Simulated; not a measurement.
## Bi (R-3m, 2 atoms in the cell): free strain along b against strain, fitted and tested on a withheld row

The database entry behind the starting cell lists a temperature near 78 K, so it need not match the best structure at ambient conditions.

System: Bi (R-3m, 2 atoms in the cell), 2 Bi in the cell. From the study “Bi (R-3m, 2 atoms in the cell) under uniaxial strain along c”.

Method: DFT LDA, scalar-relativistic, plane waves, PAW; PAW set soft_1. Settings shared by all rows: cutoff 420 eV, 12×12×12 k-mesh. Spin-orbit coupling is left out, which can matter for the heavy elements here. The PAW files were made for PBE; the program adapts parts of them to the functional of the run, but their partial waves stay those of PBE, an approximation that was not tested in this session. Only the zone centre was solved, so an instability at another wavevector cannot show here.

Stress is positive in compression; energies are extrapolated to zero smearing, and E0 is that at rest; the edges not held and the atoms are relaxed in each cell; all runs use 12×12×12 k points and Methfessel-Paxton smearing of 0.2 eV.

The table, with one value held back:

```tsv
strain (%)	free strain along b (%)
-4	1.145
-3	0.847
-2	0.555
-1	0.275
0	0.000
1	-0.256
2	-0.502
3	-0.739
4	?
```

Q: What free strain along b should the row at strain = 4 % hold? Fit a suitable law to the other rows.

**Law.** A free edge answers a strain in proportion at first, so a cubic holds the ratio and its change. In symbols, y = c0 + c1 x + c2 x² + c3 x³, both in %, with free strain along b in %.

**Fit.** Least squares on 8 rows gives c0 = 0.0029545, c1 = -0.26536, c2 = 0.0056699 and c3 = 1.4899e-4.

```tsv
strain (%)	computed	fit	computed − fit
-4	1.145	1.1456	-0.0006
-3	0.847	0.8460	0.0010
-2	0.555	0.5552	-0.0002
-1	0.275	0.2738	0.0012
0	0.000	0.0030	-0.0030
1	-0.256	-0.2566	0.0006
2	-0.502	-0.5039	0.0019
3	-0.739	-0.7381	-0.0009
```

At zero strain the ratio is −c1 = 0.265, the Poisson ratio for this pair of directions.

**Prediction.** At strain = 4 % the law predicts -0.9582 %. The computed value is -0.969 %, 0.0108 below the prediction (1.1 % of it). The row lies beyond the fitted rows, so this is an extrapolation. The miss is 7.6 times the rms residual of the fit, 0.0014.

Wall times in the study that this comes from, which may hold more runs than are used here (LDA, Bi, 2 atoms, k-mesh 12×12×12, cutoff 420 eV), all on 4 threads of Arm Neoverse V1, shared host:

| run | runs | wall time |
| --- | --- | --- |
| cell relaxation | 10 | 15 to 39 s each |
| DFPT phonons | 9 | 36 to 41 s each |

[Logs are printed without paths, hosts, clocks, repeated set-up lines and the standing remarks that a program may print on its own settings, such as how far it seeks lower states.]

[Hosts, paths, dates, database ids (printed as entryN), source tags and the programs' standing remarks are cut or masked in the printed files.]
